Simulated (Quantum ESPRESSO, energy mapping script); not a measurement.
## MnSe: J from the energies of magnetic orders

How strongly do the moments of MnSe couple under PBE+U (4 eV), QE, GBRV? The plan is to run several orders and fit a Heisenberg model.

Method: PBE with U = 4 eV on Mn d, ortho-atomic projectors; plane waves, U on orthogonalised atomic orbitals unless named otherwise, collinear spin, no spin–orbit coupling, in Quantum ESPRESSO 7.5.

Experimental background.

For MnSe, NaCl-type cubic (powder), “Structural and Magnetic Phase Transitions in MnTe-MnSe solid solutions” (2014, arxiv:1410.6562) quotes earlier work: ordering temperature (Neel temperature of cubic phase) about 130 K [literature value; sample partly (30%) converted to NiAs phase below about 270 K, stacking …].

The database entry behind the starting cell differs from later determinations by our own check (about 0.4 % short), so it need not match the best structure at ambient conditions.

**1. Starting point**

Symmetry: Fm-3m, No. 225, cubic system. Conventional cell: a = 5.440 Å, b = 5.440 Å, c = 5.440 Å, α = 90.00°, β = 90.00°, γ = 90.00°. Mn has 6 Se at 2.72 Å nearest. Se has 6 Mn at 2.72 Å nearest. Farther neighbours and most contacts between anions are not listed.

The U corrects the self-interaction that lets semilocal functionals spread d and f electrons too far. Its value here is typed, not computed. These runs use Quantum ESPRESSO.

**2. Probe run**

One run in the crystal's own cell, under PBE with U = 3 eV on Mn d, ortho-atomic projectors, Quantum ESPRESSO with GBRV potentials, shows which elements keep a moment. Transition or f elements with 0.3 μB or more enter the spin model; moments induced on other atoms do not.

Contents of pw.in:

```
&control
  calculation = 'scf'
  prefix = 'pw'
  outdir = './tmp/'
  pseudo_dir = './pseudo/'
  verbosity = 'low'
/
&system
  ibrav = 0
  nat = 2
  ntyp = 2
  ecutwfc = 45
  ecutrho = 360
  nbnd = 21
  occupations = 'smearing'
  smearing = 'fd'
  degauss = 0.00367493
  nspin = 2
  starting_magnetization(1) = 0.3000
/
&electrons
  conv_thr = 5.0e-09
  electron_maxstep = 120
  mixing_beta = 0.3
  mixing_mode = 'plain'
/
ATOMIC_SPECIES
  Mn 54.9380 Mn.upf
  Se 78.9710 Se.upf
CELL_PARAMETERS angstrom
  0.00000000 2.72000000 2.72000000
  2.72000000 0.00000000 2.72000000
  2.72000000 2.72000000 0.00000000
ATOMIC_POSITIONS crystal
  Mn 0.00000000 0.00000000 0.00000000
  Se 0.50000000 0.50000000 0.50000000
K_POINTS automatic
  7 7 7 0 0 0
HUBBARD {ortho-atomic}
U Mn-3d 3
```

On the command line:

```console
OMP_NUM_THREADS=1 mpirun -n 4 pw.x -nk 4 -in pw.in > pw.out
```

Log:

```text
Program PWSCF v.7.5 starts
[...]
unit-cell volume          =     271.6022 (a.u.)^3
     number of atoms/cell      =            2
[...]
number of electrons       =        21.00
     number of Kohn-Sham states=           21
     kinetic-energy cutoff     =      45.0000  Ry
     charge density cutoff     =     360.0000  Ry
     scf convergence threshold =      5.0E-09
[...]
Exchange-correlation= SLA  PW   PBE  PBE
[...]
Hubbard projectors: ortho-atomic
     Hubbard parameters of DFT+U (Dudarev formulation) in eV:
[...]
atomic species   magnetization
[...]
48 Sym. Ops., with inversion, found
[...]
number of k points=    20  Fermi-Dirac smearing, width (Ry)=  0.0037
[...]
Number of occupied Hubbard levels =    5.0000
     Atomic wfc used for Hubbard projectors are orthogonalized
[...]
iteration #  1     ecut=    45.00 Ry     beta= 0.30
[...]
Number of occupied Hubbard levels =    4.9972
     total energy              =    -254.72016158 Ry
     estimated scf accuracy    <       0.49081989 Ry
     total magnetization       =     5.00 Bohr mag/cell
     absolute magnetization    =     5.00 Bohr mag/cell
     iteration #  2     ecut=    45.00 Ry     beta= 0.30
[...]
total energy              =    -254.81153356 Ry
     estimated scf accuracy    <       0.01853093 Ry
     total magnetization       =     5.00 Bohr mag/cell
     absolute magnetization    =     5.00 Bohr mag/cell
     iteration #  3     ecut=    45.00 Ry     beta= 0.30
[...]
total energy              =    -254.81833739 Ry
     estimated scf accuracy    <       0.00854302 Ry
     total magnetization       =     5.00 Bohr mag/cell
     absolute magnetization    =     5.00 Bohr mag/cell
[...]
total energy              =    -254.81922374 Ry
[...]
iteration #  9     ecut=    45.00 Ry     beta= 0.30
[...]
total energy              =    -254.81922392 Ry
     estimated scf accuracy    <       0.00000092 Ry
     total magnetization       =     5.00 Bohr mag/cell
     absolute magnetization    =     5.00 Bohr mag/cell
     iteration # 10     ecut=    45.00 Ry     beta= 0.30
[...]
Magnetic moment per site  (integrated on atomic sphere of radius R)
     atom   1 (R=0.292)  charge= 13.3076  magn=  4.5381
     atom   2 (R=0.292)  charge=  4.4100  magn=  0.1062
     End of self-consistent calculation
     =================== HUBBARD OCCUPATIONS ===================
[...]
Number of occupied Hubbard levels =    5.2650
 ------ SPIN UP ------------
          k = 0.0000 0.0000 0.0000 (  1411 PWs)   bands (ev):
   -72.9343 -41.6619 -41.6619 -41.6619  -4.6495   4.3627   4.3627   4.3627
     4.4638   4.4638   8.4087   8.4087   8.4087  10.7489  17.9418  17.9418
[...]
k = 0.1010 0.1010-0.1010 (  1393 PWs)   bands (ev):
   -72.9343 -41.6626 -41.6620 -41.6620  -4.4642   4.2487   4.2717   4.2717
[...]
k = 0.2020 0.2020-0.2020 (  1387 PWs)   bands (ev):
[...]
k = 0.3030 0.3030-0.3030 (  1395 PWs)   bands (ev):
[...]
k = 0.2020-0.0000 0.0000 (  1391 PWs)   bands (ev):
[...]
k =-0.2020-0.4041 0.4041 (  1392 PWs)   bands (ev):
[...]
k =-0.1010-0.3030 0.3030 (  1390 PWs)   bands (ev):
[...]
k =-0.0000-0.2020 0.2020 (  1376 PWs)   bands (ev):
[...]
k = 0.4041-0.0000 0.0000 (  1367 PWs)   bands (ev):
[...]
k = 0.0000-0.4041 0.4041 (  1380 PWs)   bands (ev):
[...]
k = 0.4041 0.2020 0.0000 (  1379 PWs)   bands (ev):
[...]
------ SPIN DOWN ----------
          k = 0.0000 0.0000 0.0000 (  1411 PWs)   bands (ev):
[...]
k = 0.4041 0.2020-0.2020 (  1387 PWs)   bands (ev):
[...]
k = 0.5051 0.1010-0.1010 (  1384 PWs)   bands (ev):
[...]
k = 0.6061-0.0000 0.0000 (  1379 PWs)   bands (ev):
[...]
k = 0.4041 0.2020 0.0000 (  1379 PWs)   bands (ev):
[...]
k =-0.2020-0.4041 0.6061 (  1383 PWs)   bands (ev):
[...]
k =-0.1010-0.5051 0.7071 (  1395 PWs)   bands (ev):
[...]
20.0047  21.9365  23.9054  25.6395  26.1869
          k = 0.0000-0.4041 0.6061 (  1385 PWs)   bands (ev):
   -67.8127 -36.6556 -36.6554 -36.6535  -3.0251   5.1890   5.1929   6.4410
    11.3782  11.7512  11.9994  12.0637  12.3081  14.7166  16.7382  17.9660
    17.9943  22.4305  22.6679  25.9782  27.0303
     the Fermi energy is     9.8994 ev
!    total energy              =    -254.81922417 Ry
     estimated scf accuracy    <          2.0E-09 Ry
     smearing contrib. (-TS)   =      -0.00003151 Ry
     internal energy E=F+TS    =    -254.81919266 Ry
     The total energy is F=E-TS. E is the sum of the following terms:
     one-electron contribution =    -140.05083183 Ry
     hartree contribution      =      77.20377090 Ry
     xc contribution           =     -56.51945483 Ry
     ewald contribution        =    -135.48501958 Ry
     Hubbard energy            =       0.03234268 Ry
     total magnetization       =     5.00 Bohr mag/cell
     absolute magnetization    =     5.00 Bohr mag/cell
     convergence has been achieved in  10 iterations
=------------------------------------------------------------------------------=
   JOB DONE.
=------------------------------------------------------------------------------=
```

Wall time 5.7 s (4 MPI ranks of Arm Neoverse V2, shared host); peak memory 0.37 GiB.

Spin moment in the sphere by atom:

| atom | spin moment in the sphere (μB) |
| --- | --- |
| Mn1 | 4.54 |
| Se2 | 0.11 |

The run ends ferromagnetic; Mn carries the moments.

**3. Order 1: parallel, cell A of 4 atoms**

The parallel order is the zero of energy for this cell and mesh.

The potential files are GBRV's for PBE; pw.x takes the functional from them.

Contents of pw.in:

```
&control
  calculation = 'scf'
  prefix = 'pw'
  outdir = './tmp/'
  pseudo_dir = './pseudo/'
  verbosity = 'low'
/
&system
  ibrav = 0
  nat = 4
  ntyp = 2
  ecutwfc = 45
  ecutrho = 360
  nbnd = 38
  occupations = 'smearing'
  smearing = 'fd'
  degauss = 0.00367493
  nspin = 2
  starting_magnetization(1) = 0.3000
/
&electrons
  conv_thr = 1.0e-08
  electron_maxstep = 120
  mixing_beta = 0.3
  mixing_mode = 'plain'
/
ATOMIC_SPECIES
  Mn 54.9380 Mn.upf
  Se 78.9710 Se.upf
CELL_PARAMETERS angstrom
  0.00000000 -2.72000000 -2.72000000
  -2.72000000 0.00000000 -2.72000000
  2.72000000 2.72000000 -5.44000000
ATOMIC_POSITIONS crystal
  Mn 0.50000000 0.50000000 0.50000000
  Mn 0.00000000 0.00000000 0.00000000
  Se 0.75000000 0.75000000 0.75000000
  Se 0.25000000 0.25000000 0.25000000
K_POINTS automatic
  6 6 6 0 0 0
HUBBARD {ortho-atomic}
U Mn-3d 4
```

Log:

```text
[banner, memory and clock lines left out]
Program PWSCF v.7.5 starts
[...]
unit-cell volume          =     543.2044 (a.u.)^3
     number of atoms/cell      =            4
[...]
number of electrons       =        42.00
     number of Kohn-Sham states=           38
     kinetic-energy cutoff     =      45.0000  Ry
     charge density cutoff     =     360.0000  Ry
     scf convergence threshold =      1.0E-08
[...]
Exchange-correlation= SLA  PW   PBE  PBE
[...]
Hubbard projectors: ortho-atomic
     Hubbard parameters of DFT+U (Dudarev formulation) in eV:
[...]
atomic species   magnetization
[...]
12 Sym. Ops., with inversion, found
[...]
number of k points=    32  Fermi-Dirac smearing, width (Ry)=  0.0037
[...]
Number of occupied Hubbard levels =   10.0000
     Atomic wfc used for Hubbard projectors are orthogonalized
[...]
iteration #  1     ecut=    45.00 Ry     beta= 0.30
[...]
Number of occupied Hubbard levels =   10.0171
     total energy              =    -509.44715066 Ry
     estimated scf accuracy    <       0.91992141 Ry
     total magnetization       =    10.00 Bohr mag/cell
     absolute magnetization    =    10.00 Bohr mag/cell
     iteration #  2     ecut=    45.00 Ry     beta= 0.30
[...]
total energy              =    -509.60042171 Ry
     estimated scf accuracy    <       0.04576593 Ry
     total magnetization       =    10.00 Bohr mag/cell
     absolute magnetization    =    10.00 Bohr mag/cell
     iteration #  3     ecut=    45.00 Ry     beta= 0.30
[...]
total energy              =    -509.61611410 Ry
     estimated scf accuracy    <       0.01715659 Ry
     total magnetization       =    10.00 Bohr mag/cell
     absolute magnetization    =    10.00 Bohr mag/cell
     iteration #  4     ecut=    45.00 Ry     beta= 0.30
[...]
total energy              =    -509.61745847 Ry
     estimated scf accuracy    <       0.00216336 Ry
     total magnetization       =    10.00 Bohr mag/cell
     absolute magnetization    =    10.00 Bohr mag/cell
     iteration #  5     ecut=    45.00 Ry     beta= 0.30
[...]
total energy              =    -509.61774025 Ry
     estimated scf accuracy    <       0.00021893 Ry
     total magnetization       =    10.00 Bohr mag/cell
     absolute magnetization    =    10.00 Bohr mag/cell
     iteration #  6     ecut=    45.00 Ry     beta= 0.30
[...]
total energy              =    -509.61785761 Ry
     estimated scf accuracy    <       0.00026096 Ry
     total magnetization       =    10.00 Bohr mag/cell
     absolute magnetization    =    10.00 Bohr mag/cell
     iteration #  7     ecut=    45.00 Ry     beta= 0.30
[...]
total energy              =    -509.61782707 Ry
     estimated scf accuracy    <       0.00007800 Ry
     total magnetization       =    10.00 Bohr mag/cell
     absolute magnetization    =    10.00 Bohr mag/cell
     iteration #  8     ecut=    45.00 Ry     beta= 0.30
[...]
total energy              =    -509.61784978 Ry
     estimated scf accuracy    <       0.00000187 Ry
     total magnetization       =    10.00 Bohr mag/cell
     absolute magnetization    =    10.00 Bohr mag/cell
     iteration #  9     ecut=    45.00 Ry     beta= 0.30
[...]
total energy              =    -509.61785035 Ry
     estimated scf accuracy    <       0.00000230 Ry
     total magnetization       =    10.00 Bohr mag/cell
     absolute magnetization    =    10.00 Bohr mag/cell
     iteration # 10     ecut=    45.00 Ry     beta= 0.30
[...]
total energy              =    -509.61785020 Ry
     estimated scf accuracy    <       0.00000086 Ry
     total magnetization       =    10.00 Bohr mag/cell
     absolute magnetization    =    10.00 Bohr mag/cell
     iteration # 11     ecut=    45.00 Ry     beta= 0.30
[...]
Magnetic moment per site  (integrated on atomic sphere of radius R)
     atom   1 (R=0.292)  charge= 13.2968  magn=  4.5700
     atom   2 (R=0.292)  charge= 13.2968  magn=  4.5701
     atom   3 (R=0.292)  charge=  4.4182  magn=  0.0833
     atom   4 (R=0.292)  charge=  4.4182  magn=  0.0833
     End of self-consistent calculation
     =================== HUBBARD OCCUPATIONS ===================
     ------------------------ ATOM    1 ------------------------
     Tr[ns(  1)] (up, down, total) =   4.97556  0.26182  5.23738
     Atomic magnetic moment for atom   1 =   4.71373
     SPIN  1
     eigenvalues:
       0.992  0.992  0.997  0.997  0.997
     eigenvectors (columns):
       0.212 -0.977  0.000  0.002  0.000
       0.001 -0.000  0.577 -0.212 -0.789
      -0.001 -0.001  0.577 -0.577  0.578
       0.977  0.212 -0.000 -0.000  0.002
      -0.000  0.001  0.577  0.789  0.211
     occupation matrix ns (before diag.):
       0.992 -0.000 -0.000  0.000  0.000
      -0.000  0.997 -0.000 -0.000 -0.000
[...]
-4.3608  -3.7604   3.0109   3.3544   3.3544   3.6583   3.6761   3.6761
[...]
17.2475  17.2475  19.0896  19.0896  19.4299  19.5504
          k =-0.1768-0.1768 0.1768 (  2756 PWs)   bands (ev):
[...]
16.3980  16.3980  19.3003  19.3003  19.7079  19.7079
          k =-0.1768 0.0589-0.0589 (  2783 PWs)   bands (ev):
[...]
17.6558  18.1375  18.1694  20.2570  20.3448  20.8926
          k =-0.1179 0.1179-0.1179 (  2771 PWs)   bands (ev):
[...]
17.2475  17.9338  19.0898  19.0899  19.4295  20.1636
          k =-0.0589 0.1768-0.1768 (  2763 PWs)   bands (ev):
[...]
16.6378  17.0554  18.5557  19.7762  20.1270  20.2966
          k =-0.3536-0.1179 0.1179 (  2756 PWs)   bands (ev):
[...]
16.2306  17.2965  18.6766  19.1393  21.2098  21.5328
          k =-0.2946-0.0589 0.0589 (  2757 PWs)   bands (ev):
[...]
16.4220  17.8235  18.3525  19.2752  21.4305  21.4592
          k =-0.2357 0.0000-0.0000 (  2764 PWs)   bands (ev):
[...]
17.3953  17.9164  17.9166  20.2645  21.3236  21.7340
          k =-0.3536 0.1179-0.1179 (  2766 PWs)   bands (ev):
[...]
k =-0.2946 0.1768-0.1768 (  2764 PWs)   bands (ev):
[...]
k =-0.2357 0.2357-0.2357 (  2777 PWs)   bands (ev):
[...]
k =-0.5303-0.0589 0.0589 (  2778 PWs)   bands (ev):
[...]
k =-0.4714-0.0000 0.0000 (  2760 PWs)   bands (ev):
[...]
k =-0.4125 0.0589-0.0589 (  2762 PWs)   bands (ev):
[...]
k = 0.5303-0.1768 0.1768 (  2766 PWs)   bands (ev):
[...]
k = 0.5893-0.1179 0.1179 (  2762 PWs)   bands (ev):
[...]
k = 0.6482-0.0589 0.0589 (  2773 PWs)   bands (ev):
[...]
k = 0.3536-0.3536 0.3536 (  2742 PWs)   bands (ev):
[... cut ...]
[...]
------ SPIN DOWN ----------
          k = 0.0000 0.0000-0.0000 (  2791 PWs)   bands (ev):
[...]
k = 0.0589 0.0589-0.0589 (  2782 PWs)   bands (ev):
[...]
k = 0.1179 0.1179-0.1179 (  2786 PWs)   bands (ev):
[...]
k =-0.1768-0.1768 0.1768 (  2756 PWs)   bands (ev):
[...]
k =-0.1768 0.0589-0.0589 (  2783 PWs)   bands (ev):
[...]
k =-0.1179 0.1179-0.1179 (  2771 PWs)   bands (ev):
[...]
k =-0.0589 0.1768-0.1768 (  2763 PWs)   bands (ev):
[...]
k =-0.3536-0.1179 0.1179 (  2756 PWs)   bands (ev):
[...]
k =-0.2946-0.0589 0.0589 (  2757 PWs)   bands (ev):
[...]
k =-0.2357 0.0000-0.0000 (  2764 PWs)   bands (ev):
[...]
k =-0.3536 0.1179-0.1179 (  2766 PWs)   bands (ev):
[...]
k =-0.2946 0.1768-0.1768 (  2764 PWs)   bands (ev):
[...]
k =-0.2357 0.2357-0.2357 (  2777 PWs)   bands (ev):
[...]
k =-0.5303-0.0589 0.0589 (  2778 PWs)   bands (ev):
[...]
k =-0.4714-0.0000 0.0000 (  2760 PWs)   bands (ev):
[...]
k =-0.4125 0.0589-0.0589 (  2762 PWs)   bands (ev):
[...]
k = 0.5303-0.1768 0.1768 (  2766 PWs)   bands (ev):
[...]
k = 0.5893-0.1179 0.1179 (  2762 PWs)   bands (ev):
[...]
k = 0.6482-0.0589 0.0589 (  2773 PWs)   bands (ev):
[...]
k = 0.3536-0.3536 0.3536 (  2742 PWs)   bands (ev):
[...]
k =-0.2946-0.0589-0.1768 (  2759 PWs)   bands (ev):
[...]
k =-0.2357-0.0000-0.2357 (  2772 PWs)   bands (ev):
[...]
k =-0.4714-0.2357 0.0000 (  2764 PWs)   bands (ev):
[...]
k =-0.4125-0.1768-0.0589 (  2776 PWs)   bands (ev):
[...]
k = 0.5893-0.3536 0.1179 (  2780 PWs)   bands (ev):
[...]
k = 0.6482-0.2946 0.0589 (  2769 PWs)   bands (ev):
[...]
k = 0.7071-0.2357 0.0000 (  2777 PWs)   bands (ev):
[...]
k = 0.4125-0.5303 0.2946 (  2776 PWs)   bands (ev):
[...]
18.9249  20.0149  21.3813  21.9840  22.4931  23.8340
          k = 0.4714-0.4714 0.2357 (  2762 PWs)   bands (ev):
[...]
18.9080  19.9717  21.6497  21.7867  23.3249  23.5659
          k = 0.5303-0.4125 0.1768 (  2769 PWs)   bands (ev):
[...]
18.5555  19.8601  21.3697  21.6367  22.9762  24.3958
          k = 0.4714-0.4714 0.0000 (  2782 PWs)   bands (ev):
[...]
12.7669  12.8314  14.0400  15.4064  15.5456  17.1724  18.0639  18.1151
    18.2086  18.3962  21.1475  21.5100  21.5919  23.3280
          k = 0.5303-0.4125-0.0589 (  2772 PWs)   bands (ev):
   -67.8797 -67.8797 -36.7206 -36.7206 -36.7195 -36.7195 -36.7180 -36.7180
    -3.0444  -3.0444   4.7362   4.7362   5.5249   5.5249   6.8642   6.8642
    11.7739  11.7739  12.1351  12.1351  12.4607  12.4607  12.6859  12.6859
    12.7485  12.7485  14.4770  14.4770  16.6167  16.6167  18.0828  18.0828
    18.2629  18.2629  21.4212  21.4212  22.2326  22.2326
     the Fermi energy is     9.7704 ev
!    total energy              =    -509.61785040 Ry
     estimated scf accuracy    <          3.0E-09 Ry
     smearing contrib. (-TS)   =      -0.00010144 Ry
     internal energy E=F+TS    =    -509.61774896 Ry
     The total energy is F=E-TS. E is the sum of the following terms:
     one-electron contribution =    -279.94453166 Ry
     hartree contribution      =     154.26663462 Ry
     xc contribution           =    -113.04756069 Ry
     ewald contribution        =    -270.97003916 Ry
     Hubbard energy            =       0.07774793 Ry
     total magnetization       =    10.00 Bohr mag/cell
     absolute magnetization    =    10.00 Bohr mag/cell
     convergence has been achieved in  11 iterations
```

Elapsed: 30 s, on 4 MPI ranks; peak memory 0.54 GiB.

Spin moment in the sphere by atom:

| atom | spin moment in the sphere (μB) |
| --- | --- |
| Mn1 | 4.57 |
| Mn2 | 4.57 |
| Se3 | 0.08 |
| Se4 | 0.08 |

The run ends ferromagnetic.

(Continued in part 2 of 3.)

[Logs and program files are shortened in this print: banners, set-up blocks, solver, clock and traceback lines can be left out without a mark of their own.]

[Logs are printed without paths, hosts, clocks, repeated set-up lines and the standing remarks that a program may print on its own settings, such as how far it seeks lower states.]

[Hosts, paths, dates, database ids (printed as entryN), source tags and the programs' standing remarks are cut or masked in the printed files.]

[Where a cell is said to come from a database of computed structures, the database is the Materials Project.]
